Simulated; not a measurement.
## Bands by layer and vacuum level of the (100) face of CsCl-type AlCo (slab Al4Co3)

How far below the vacuum do the levels of the (100) face of CsCl-type AlCo (slab Al4Co3) lie, and where along the normal do they sit?

Calculated with an electronic-structure code; DFT, LDA, plane-wave PAW, default files, scalar-relativistic.

### 1. Starting point

Symmetry: Pm-3m, No. 221, cubic system. Conventional cell: a = 2.819 Å, b = 2.819 Å, c = 2.819 Å, α = 90.00°, β = 90.00°, γ = 90.00°. Nearest to Co lie 8 Al at 2.44 Å. Al has 8 Co at 2.44 Å nearest. Farther neighbours are not listed.

Coordinates:

```cif
data_structure
_symmetry_space_group_name_H-M 'P 1'
_symmetry_Int_Tables_number 1
_cell_length_a 2.8194
_cell_length_b 2.8194
_cell_length_c 2.8194
_cell_angle_alpha 90.000
_cell_angle_beta 90.000
_cell_angle_gamma 90.000
_cell_volume 22.41
loop_
_atom_site_label
_atom_site_type_symbol
_atom_site_fract_x
_atom_site_fract_y
_atom_site_fract_z
_atom_site_occupancy
Co1 Co 0.50000 0.50000 0.50000 1
Al2 Al 0.00000 0.00000 0.00000 1
```

### 2. The crystal that the slab is cut from

The crystal itself, as given and without relaxation, is the reference for what the surface changes.

input.yaml reads:

```yaml
crystal:
  lattice:
    - [2.81940321, 0.0, 0.0]
    - [0.0, 2.81940321, 0.0]
    - [0.0, 0.0, 2.81940321]
  atoms:
    - { symbol: Co, position: [0.5, 0.5, 0.5], spin: 2.0 }
    - { symbol: Al, position: [0.0, 0.0, 0.0] }
magnetization:
  spin_polarized: true
kpoints:
  mp_grid: { grid: [14, 14, 14] }
scf:
  occupations: { method: fermi_dirac, width: 0.05 }
  n_extra_bands: 12
hamiltonian:
  xc: lda
  pseudopotentials: { kind: paw }
output:
  forces: true
  stress: true
  efg: { contact_densities: true }
  dos:
    projected: true
    de: 0.05
    e_range: [-30, 12]
    nscf_kmesh: { grid: [20, 20, 20] }
```

Run with:

```
dft run input.yaml --threads 2 --pin off --max-ram 6144MiB --backend cpu --events-out ev --progress --plain --runs-dir out
```

Numbers of over 12 decimals in the logs are rounded to 6 here.

Log:

```text
scf.n_extra_bands = 12 over 10 filled bands (N_el = 20.0): the run solves 22 bands
Engine: dft, aarch64-unknown-linux-gnu
Pseudopotentials: kind: paw
Pseudopotential: Co, paw, valence charge 17, recommended cutoff 420 eV (normal), Co.paw
Pseudopotential: Al, paw, valence charge 3, recommended cutoff 420 eV (normal), Al.paw
Functional definition: SPW92
  exchange = slater_x
  correlation = pw_c
Crystal: 2 atoms, lattice volume = 22.412 Å³
Basis set: ecut = 420 eV, 461 PW (Γ)
Bands: 22, of which v1, the nominal top of the filled ones, is band 10 counted from 1 (9 counted from 0)
Symmetry: 48 space group operations
Space group: Pm-3m (ITA 221), of the structure as read, at distance tolerance 2.8e-5 Å
Magnetic group: BNS 221.92 (UNI 1594), of the structure as read, at distance tolerance 2.8e-5 Å
k-points: 120 of 2744
Non-local potential: Co, projectors of the file, l = 0: 3, l = 1: 2, l = 2: 3, l = 3: 1
Non-local potential: Al, projectors of the file, l = 0: 2, l = 1: 2, l = 2: 1
PAW form: soft (Blöchl's): semilocal exchange-correlation on the pseudo side does not see the compensation charge
PAW frozen core: Co, regenerated for the run's functional, and the local potential with it (the file was generated under x = pbe(κ = 0.804, μ = 0.219515), c = pbe(β = 0.066725))
PAW frozen core: Al, regenerated for the run's functional, and the local potential with it (the file was generated under x = pbe(κ = 0.804, μ = 0.219515), c = pbe(β = 0.066725))
PAW one-centre angular grid: Co, 590 points (default); XC on 64 Gauss nodes
PAW one-centre angular grid: Al, 110 points (default); XC on 64 Gauss nodes
Initial density: superposition of atomic densities (chi_scale 0.1, normalization cell)
Starting moments: Σ|m| = 2 μB on 1 of 2 sites
Initial wavefunctions: pseudopotential atomic-orbital guess
Functional: x = slater, c = lda
SCF iter   1: F=—  HF=-5576.885848 eV  |F-HF|=—  |Δ(HF+E_count)|=         —  Δρ=2.53e-1 (↑2.53e-1 ↓1.23e-1)  dr2=2.58e0  dr2_m=7.00e0  M=0.065 μB ∫|m|=0.109 μB  β_m=0.30  ethr=3.10e-3  ⟨swp⟩=5.2  Hψ=22674  notcnv=0  defer=244
Mixer restart at iter 1: flushing history
preconditioner: auto → none  [metal: Δε(μ)=0.029 eV  Ē_g=17.241 eV  σ=0.050 eV  W_gap=0.14  n_scr=6 (ndim 8)  ℏωp=27.2 eV  f_vac=0.000  D(μ)=0.59/eV (n_scr^D=0)  sad-step TF]
SCF iter   2: F=—  HF=-5575.600525 eV  |F-HF|=—  |Δ(HF+E_count)|=    1.29e0  Δρ=1.38e-1 (↑1.17e-1 ↓1.38e-1)  dr2=2.60e-1  dr2_m=3.29e0  M=0.091 μB ∫|m|=0.136 μB  β_m=0.49  ethr=3.10e-3  ⟨swp⟩=2.2  Hψ=10279  notcnv=0  defer=1160
SCF iter   3: F=—  HF=-5577.764691 eV  |F-HF|=—  |Δ(HF+E_count)|=    2.16e0  Δρ=1.38e-1 (↑1.38e-1 ↓3.43e-2)  dr2=3.79e0  dr2_m=6.15e-1  M=0.042 μB ∫|m|=0.069 μB  β_m=0.43  ethr=1.30e-3  ⟨swp⟩=3.0  Hψ=11831  notcnv=0  defer=1194
SCF iter   4: F=—  HF=-5576.901753 eV  |F-HF|=—  |Δ(HF+E_count)|=   8.63e-1  Δρ=1.89e-2 (↑3.71e-3 ↓1.89e-2)  dr2=6.51e-2  dr2_m=1.26e-2  M=0.013 μB ∫|m|=0.031 μB  β_m=0.71  ethr=1.30e-3  ⟨swp⟩=2.5  Hψ=11559  notcnv=0  defer=1185
SCF iter   5: F=—  HF=-5576.991239 eV  |F-HF|=—  |Δ(HF+E_count)|=   8.95e-2  Δρ=1.50e-2 (↑1.36e-2 ↓1.50e-2)  dr2=1.17e-1  dr2_m=1.28e-4  M=0.003 μB ∫|m|=0.010 μB  β_m=0.86  ethr=3.26e-4  ⟨swp⟩=2.4  Hψ=9005  notcnv=0  defer=1190
SCF iter   6: F=—  HF=-5576.990670 eV  |F-HF|=—  |Δ(HF+E_count)|=   5.69e-4  Δρ=1.40e-3 (↑1.33e-3 ↓1.40e-3)  dr2=1.30e-3  dr2_m=8.32e-7  M=-0.000 μB ∫|m|=0.001 μB  β_m=0.76  ethr=3.26e-4  ⟨swp⟩=2.4  Hψ=8247  notcnv=0  defer=1189
SCF iter   7: F=—  HF=-5576.990818 eV  |F-HF|=—  |Δ(HF+E_count)|=   1.48e-4  Δρ=2.69e-4 (↑2.69e-4 ↓2.42e-4)  dr2=2.56e-5  dr2_m=6.93e-8  M=0.000 μB ∫|m|=0.000 μB  β_m=0.79  ethr=6.52e-6  ⟨swp⟩=1.0  Hψ=6906  notcnv=0  defer=1190
SCF iter   8: F=—  HF=-5576.990815 eV  |F-HF|=—  |Δ(HF+E_count)|=   3.42e-6  Δρ=9.14e-5 (↑4.99e-5 ↓9.14e-5)  dr2=3.49e-6  dr2_m=9.90e-8  M=0.000 μB ∫|m|=0.000 μB  β_m=0.90  ethr=1.28e-7  ⟨swp⟩=1.9  Hψ=6091  notcnv=0  defer=1190
SCF iter   9: F=—  HF=-5576.990815 eV  |F-HF|=—  |Δ(HF+E_count)|=   7.08e-7  Δρ=7.78e-6 (↑7.78e-6 ↓7.01e-6)  dr2=1.09e-9  dr2_m=1.01e-8  M=0.000 μB ∫|m|=0.000 μB  β_m=0.95  ethr=1.75e-8  ⟨swp⟩=1.8  Hψ=5828  notcnv=0  defer=1190
SCF iter  10: F=—  HF=-5576.990815 eV  |F-HF|=—  |Δ(HF+E_count)|=   1.72e-9  Δρ=8.57e-6 (↑8.57e-6 ↓5.43e-6)  dr2=3.00e-8  dr2_m=5.08e-10  M=0.000 μB ∫|m|=0.000 μB  β_m=0.95  ethr=5.45e-12  ⟨swp⟩=2.3  Hψ=7841  notcnv=0  defer=1190
SCF iter  11: F=—  HF=-5576.990815 eV  |F-HF|=—  |Δ(HF+E_count)|=   2.80e-9  Δρ=2.54e-6 (↑2.54e-6 ↓1.10e-6)  dr2=2.17e-9  dr2_m=1.09e-10  M=0.000 μB ∫|m|=0.000 μB  β_m=0.97  ethr=5.45e-12  ⟨swp⟩=2.0  Hψ=7715  notcnv=0  defer=1190
SCF iter  12: F=-5576.990815 eV  HF=-5576.990815 eV  |F-HF|=2.09e-10  |Δ(HF+E_count)|=  1.58e-10  Δρ=7.08e-7 (↑5.20e-7 ↓7.08e-7)  dr2=2.33e-10  dr2_m=1.84e-12  M=0.000 μB ∫|m|=0.000 μB  ethr=5.45e-12  ⟨swp⟩=6.2  Hψ=22230  notcnv=0
SCF 1 converged in 12 iterations: F = -5576.990815 eV  dr2 = 2.33e-10
  greatest PAW one-centre occupation: 1.001 electrons in one spin orbital (limit 2), on the Co atom at site 0 (counted from 0), in its partial waves of l = 1
WARN: the starting moments were not kept: the SCF closed with an absolute magnetisation of 1.4e-6 μB, where they sum to 2 μB in size (1 site). That is at most 0.1 of that sum. Measured as dr2_m measures the in/out step, that magnetisation stands 3.5e-12 eV from none, at or under the dr2_threshold of 1.0e-7 eV: it is no larger than a step whose dr2_m would equal this threshold. The system may hold no moment; this SCF  [...]
NSCF: frozen V_eff on 286 k-points
SCF converged after 12 iterations
Magnetization: 0.0000 μB (10.0000 up, 10.0000 down)
Absolute magnetization: 0.0000 μB (∫|ρ↑−ρ↓|, with the PAW one-centre terms)
Spin contamination: 0.0000 ħ² per cell (⟨S²⟩ above its minimum at these occupations)
Per-site moments (μB) at R_I (Å): [(1.0440173258122933e-6, 1.007191), (-1.1595477847352895e-7, 1.007191)]
Free energy (F): -5576.990815 eV
Harris-Foulkes:  -5576.990815 eV  (|F-HF|=2.09e-10)
Internal energy: -5576.984749 eV  (E = F + TS)
E sigma→0 (E₀):  -5576.987782 eV
Entropy (-TS):   -0.006067 eV (-3.033 meV/atom)
Fermi energy:    14.702418 eV
--- Per-component energies (eV) ---
  E_band       = -276.802744
  E_kinetic    = 485.257525
  E_local      = -3639.221106  (includes V_loc(G=0)·N_el)
  E_nonlocal   = 472.792175
  E_hartree    = 1570.181921
  E_xc         = -199.579831
  E_vxc        = -237.286929  (∫ρ·V_xc dr)
  E_paw        = -1898.841172  (= ΣΔE_a)
  E_vpaw       = -498.707073  (= ΣTr[D̂ρ^β])
  E_aug_tail   = 0.000036  (compensation charges beyond the density's cutoff)
  E_ewald      = -2368.048262
  E_core_change = 0.473967  (= ΣΔE_core)
  E_smearing   = -0.006067  (= −TS)
  E_closure    = 0.000000  (closes the sum)
  Σ components = -5576.990815   (vs F -5576.990815, Δ=0.00e0)
--- Forces (eV/Å), atoms counted from 1 ---
  atom   1  Co     0.00000000    -0.00000000    -0.00000000
  atom   2  Al    -0.00000000     0.00000000     0.00000000
  max |Σ_I F_I| component: 4.51e-29 eV/Å
--- Stress (GPa, compression-positive) ---
       -5.361318       0.000000       0.000000
        0.000000      -5.361318       0.000000
        0.000000       0.000000      -5.361318
  P = ⅓ Tr σ = -5.3613 GPa (-53.613 kbar)
--- PAW observables at the nuclei: V_zz in 10²¹ V/m², potentials from the cell's mean, atoms counted from 1 ---
  atom   1  Co V_zz =    +0.000000   η = 0.0000   by run symmetry: forbidden
            electrostatic potential = -3390.106523 V   contact ρ = 114051.907921 e/Å³   contact ρ_s (e/Å³): all electrons -0.000002, valence +0.000002
  atom   2  Al V_zz =    +0.000000   η = 0.0000   by run symmetry: forbidden
            electrostatic potential = -1237.653399 V   contact ρ = 9983.485328 e/Å³   contact ρ_s (e/Å³): all electrons -0.000001, valence -0.000001
--- Band table (eV; the first three rows and the last of 240) ---
  k-point 0 ↑: bands = [... 6 lower, 11.5629, 13.8681, 13.8681, 13.8681, 20.7894, 20.7894, 20.7894, 23.6219, ... 8 higher]
  k-point 1 ↑: bands = [... 6 lower, 11.5908, 13.8127, 13.8127, 13.8741, 19.8678, 20.9276, 20.9276, 23.6049, ... 8 higher]
  k-point 2 ↑: bands = [... 6 lower, 11.6701, 13.6643, 13.6643, 13.8909, 18.3201, 21.3250, 21.3250, 23.5547, ... 8 higher]
  k-point 119 ↓: bands = [... 6 lower, 10.6399, 14.4722, 14.4722, 17.0925, 17.0925, 17.0925, 19.0159, 20.2990, ... 8 higher]
```

Run time: 10 s. Hardware: 2 threads of Arm Neoverse V1, shared host; peak memory 0.41 GiB.

Reading the cycles: dr2 is the Hartree energy of the density residual (eV), the measure of convergence; HF is the Harris–Foulkes estimate of the energy, which meets the free energy F at convergence.

Numbers from this step:

```yaml
free_energy: -5576.9908 eV
energy_at_zero_smearing: -5576.9878 eV
smearing_term_ts: 0.006067 eV
fermi_energy: 14.70 eV
symmetry_operations: 48
pressure: -5.361 GPa
zero_of_energy: Fermi level
share_of_occupied_states_in_no_projected_shell: 0.0149 of the occupied states in the window
dos_at_the_fermi_level: 0.6227 states/eV/cell
```

The DOS has structure finer than the step of the table below, so its rows give means over 1 eV, whole bins alone (the curve runs from -12.7 to 12.0 eV). Peaks (eV: height): total -2.9: 3.14, -1.4: 6.72, 0.2: 2.23, 10.0: 1.14; Co 3d -2.9: 2.30, -1.4: 6.23, 0.2: 1.79; Al 3p -3.8: 0.666, -2.9: 0.763, -1.5: 0.316, 6.3: 0.446; Al 3s -5.4: 0.197, 4.3: 0.311; Co 4s -3.9: 0.105, -1.5: 0.0892, 3.3: 0.229, 7.5: 0.133.

* holds the states left over by the projection beside any projected weight of its own. Table of DOS by E, zero at the Fermi level; means over each step; values in states/eV/cell:

| E (eV) | total | Co 3d | Al 3p | Al 3s | Co 4s | Co 4p* |
| --- | --- | --- | --- | --- | --- | --- |
| -12 | 0 | 0 | 0 | 0 | 0 | 0 |
| -11 | 0.0621 | 4.2e-5 | 0.00918 | 0.0226 | 0.0301 | 1.7e-4 |
| -10 | 0.171 | 8.6e-4 | 0.0518 | 0.0564 | 0.0609 | 0.00112 |
| -9 | 0.245 | 0.00431 | 0.0976 | 0.0778 | 0.0630 | 0.00258 |
| -8 | 0.321 | 0.0141 | 0.139 | 0.104 | 0.0591 | 0.00437 |
| -7 | 0.431 | 0.0420 | 0.173 | 0.160 | 0.0481 | 0.00718 |
| -6 | 0.583 | 0.141 | 0.212 | 0.183 | 0.0385 | 0.00839 |
| -5 | 0.621 | 0.223 | 0.228 | 0.122 | 0.0415 | 0.00735 |
| -4 | 1.24 | 0.640 | 0.432 | 0.0832 | 0.0746 | 0.0149 |
| -3 | 2.12 | 1.55 | 0.502 | 0.0238 | 0.0122 | 0.0393 |
| -2 | 2.63 | 2.36 | 0.169 | 0.00555 | 0.0510 | 0.0469 |
| -1 | 3.32 | 3.04 | 0.172 | 0.00751 | 0.0295 | 0.0698 |
| 0 | 0.968 | 0.734 | 0.164 | 0.0121 | 0.0326 | 0.0259 |
| 1 | 0.749 | 0.400 | 0.239 | 0.0397 | 0.0255 | 0.0448 |
| 2 | 0.355 | 0.119 | 0.161 | 0.0265 | 0.00666 | 0.0420 |
| 3 | 0.551 | 0.119 | 0.114 | 0.0596 | 0.165 | 0.0931 |
| 4 | 0.868 | 0.177 | 0.228 | 0.234 | 0.123 | 0.105 |
| 5 | 0.762 | 0.109 | 0.253 | 0.216 | 0.0831 | 0.101 |
| 6 | 0.861 | 0.0919 | 0.384 | 0.166 | 0.0939 | 0.125 |
| 7 | 0.897 | 0.0687 | 0.418 | 0.0975 | 0.123 | 0.190 |
| 8 | 0.805 | 0.0408 | 0.317 | 0.0651 | 0.118 | 0.264 |
| 9 | 0.724 | 0.0262 | 0.223 | 0.0527 | 0.0813 | 0.340 |
| 10 | 1.00 | 0.0227 | 0.251 | 0.0435 | 0.0847 | 0.600 |
| 11 | 0.688 | 0.0130 | 0.169 | 0.0264 | 0.0530 | 0.427 |

This run's widths, added to any smearing of the DOS itself: Gaussian 0.15 eV, Lorentzian 0.1 eV plus 0.05 an eV of depth. The intensity by binding energy, zero at the Fermi level; values in % of the maximum within 13 eV:

| binding energy (eV) | 21.2 eV | 150 eV | 1486.7 eV | 8047.8 eV |
| --- | --- | --- | --- | --- |
| -1.0 | 0.714 | 0.706 | 0.729 | 0.966 |
| -0.5 | 1.19 | 1.18 | 1.21 | 1.51 |
| 0.0 | 6.02 | 5.96 | 6.07 | 7.20 |
| 0.5 | 13.1 | 13.0 | 13.2 | 15.4 |
| 1.0 | 60.3 | 60.3 | 60.2 | 57.9 |
| 1.5 | 94.1 | 94.1 | 94.2 | 95.6 |
| 2.0 | 48.5 | 48.4 | 48.8 | 53.6 |
| 2.5 | 32.8 | 32.5 | 32.9 | 35.1 |
| 3.0 | 34.9 | 34.3 | 34.8 | 36.3 |
| 3.5 | 21.2 | 20.5 | 22.0 | 36.8 |
| 4.0 | 14.7 | 14.0 | 16.1 | 40.8 |
| 4.5 | 7.50 | 6.89 | 8.81 | 29.9 |
| 5.0 | 6.06 | 5.42 | 7.50 | 29.0 |
| 5.5 | 5.83 | 5.05 | 7.68 | 33.5 |
| 6.0 | 4.31 | 3.52 | 6.23 | 33.0 |
| 6.5 | 3.08 | 2.32 | 5.02 | 32.1 |
| 7.0 | 2.27 | 1.57 | 4.14 | 31.0 |
| 7.5 | 1.70 | 1.12 | 3.38 | 28.3 |
| 8.0 | 1.33 | 0.825 | 2.88 | 26.5 |
| 8.5 | 1.07 | 0.629 | 2.52 | 25.0 |
| 9.0 | 0.866 | 0.489 | 2.22 | 23.5 |
| 9.5 | 0.702 | 0.385 | 1.96 | 21.8 |
| 10.0 | 0.558 | 0.303 | 1.68 | 19.6 |
| 10.5 | 0.421 | 0.232 | 1.34 | 16.1 |
| 11.0 | 0.274 | 0.164 | 0.853 | 10.1 |
| 11.5 | - | 0.109 | 0.379 | 3.94 |
| 12.0 | - | 0.0858 | 0.218 | 1.92 |
| 12.5 | - | 0.0727 | 0.157 | 1.22 |

Maxima picked by a test of local sharpness, so broad peaks and shoulders can be missing; peaks within 0.45 eV of a curve's cut are left out. Valence peaks, by row:

| photon energy (eV) | binding energy (eV) | height (% of the maximum within 13 eV) | main shell | its share (%) |
| --- | --- | --- | --- | --- |
| 21.2 | 2.85 | 37.35 | Co 3d | 96.31 |
| 21.2 | 1.4 | 100 | Co 3d | 99.11 |
| 150 | 2.85 | 36.74 | Co 3d | 98.48 |
| 150 | 1.4 | 100 | Co 3d | 99.69 |
| 1487 | 2.85 | 37.15 | Co 3d | 96.07 |
| 1487 | 1.4 | 100 | Co 3d | 98.35 |
| 8048 | 5.6 | 33.76 | Al 3s | 60.03 |
| 8048 | 3.8 | 44.31 | Co 4s | 40.56 |
| 8048 | 2.9 | 37.38 | Co 3d | 78.79 |
| 8048 | 1.45 | 100 | Co 3d | 81.41 |

The spectra weight each projected shell by its atomic cross section (Dirac–Hartree–Slater) and angular factor, for unpolarised light with the analyser at 54.7° from the beam. Broadening, on top of any smearing of the DOS itself: a Gaussian of 0.15 eV and a Lorentzian of 0.1 eV plus 0.05 times the binding energy (full widths), Fermi edge at 20 K. Curves are cut 10 eV under the photon energy, above any shell that the free atom's threshold puts out of reach, or at the lower edge of the window: 11.2 eV at 21.2 eV, 12.8 eV at 150 eV, 12.8 eV at 1486.7 eV and 12.8 eV at 8047.8 eV. Dipole terms alone, which is rough above 3 keV; no background, satellites or final-state effects.

How the area divides among the shells (%):

| shell | 21.2 eV | 150 eV | 1486.7 eV | 8047.8 eV |
| --- | --- | --- | --- | --- |
| Co 4s | 0.4 | 0.2 | 3.6 | 33.0 |
| Co 3d | 94.6 | 97.9 | 88.1 | 37.2 |
| Al 3s | 2.1 | 0.7 | 6.1 | 27.1 |
| Al 3p | 2.6 | 1.2 | 1.8 | 1.7 |

Cross sections used, in Mb an electron:

| shell | 21.2 eV | 150 eV | 1486.7 eV | 8047.8 eV |
| --- | --- | --- | --- | --- |
| Co 4s | 0.043 | 0.015 | 3.4e-4 | 8.6e-6 |
| Co 3d | 0.70 | 0.42 | 5.2e-4 | 6.0e-7 |
| Al 3s | 0.15 | 0.028 | 3.5e-4 | 4.3e-6 |
| Al 3p | 0.070 | 0.018 | 4.0e-5 | 1.0e-7 |

At this lattice the functional leaves a pressure of -5.4 GPa, which narrows the bands against the functional's own equilibrium. The starting moments died away, so the state found is non-magnetic. At the Fermi level the DOS is 0.62 states/eV a cell, and on the broadened curves Co 3d holds 77 % of the total there.

[end of part 1 of 4]

[Logs are printed without paths, hosts, clocks, repeated set-up lines and the standing remarks that a program may print on its own settings, such as how far it seeks lower states.]

[Hosts, paths, dates, database ids (printed as entryN), source tags and the programs' standing remarks are cut or masked in the printed files.]

[Maps of the electrostatic potential energy from the program leave out the sawtooth potential of an applied field or a dipole correction, so their vacuum need not be flat; work functions include it.]
